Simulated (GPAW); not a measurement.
CaC2 (Immm), treated twice.

The structure is orthorhombic, space group Immm (No. 71). The conventional cell has a = 3.790 Å, b = 4.887 Å, c = 5.360 Å, α = 90.00°, β = 90.00°, γ = 90.00°. Nearest to Ca lie 8 C at 2.62 to 2.75 Å. Nearest to C lie 1 C at 1.26 Å and 4 Ca at 2.62 to 2.75 Å. Farther neighbours are not listed.

```xyz
3
Lattice="-1.8949 2.4433 2.6801 1.8949 -2.4433 2.6801 1.8949 2.4433 -2.6801" Properties=species:S:1:pos:R:3 pbc="T T T"
Ca    0.0000    0.0000    0.0000
C     1.8949    1.8141    0.0000
C     0.0000    0.6292    2.6801
```

The cell and positions are those that the Materials Project relaxed with its own functionals (PBE, PBE+U or r2SCAN), kept fixed.

The first (GPAW, G0W0 on LDA, PAW, 4×4×4 mesh, 106 bands, screening to 96 eV, Godby-Needs plasmon pole) moved the gap on the mesh from 2.27 eV to 4.51 eV.

What gap does the second give (GPAW, one-shot PBE0 on LDA, PAW, 4×4×4 mesh, static)?

4.62 eV, that is +0.11 eV from the first. A hybrid holds a fixed share of exchange, and no screening is computed.

The 4×4×4 mesh is coarse for this cell, which bears on the long-range parts of exchange and screening.

Wall times in the study that this comes from, which may hold more runs than are used here (GPAW, CaC2, 3 atoms, cutoff 600 eV), all on 4 MPI ranks of Arm Neoverse V2, shared host:

| run | level | k-mesh | bands | screening cutoff | frequencies | wall time |
| --- | --- | --- | --- | --- | --- | --- |
| SCF | LDA | 8×8×8 | – | – | – | 16 s |
| states at fixed density | LDA | 4×4×4 | 238 | – | – | 26 s |
| G0W0 | LDA | 4×4×4 | 106 | 96 eV | plasmon pole | 44 s |
| hybrid levels | PBE0 on LDA | 4×4×4 | – | – | – | 3.2 s |

Each time is that of one step. Some steps read the files of earlier runs, which need not all be listed here.

[Paths, hosts, dates, memory and timing lines, banners, echoed tables and standing remarks are left out of the program output.]

[Logs are printed without paths, hosts, clocks, repeated set-up lines and the standing remarks that a program may print on its own settings, such as how far it seeks lower states.]

[Runs of the session that timed out or met a known fault of the program may be left out.]

[Hosts, paths, dates, database ids (printed as entryN), source tags and the programs' standing remarks are cut or masked in the printed files.]
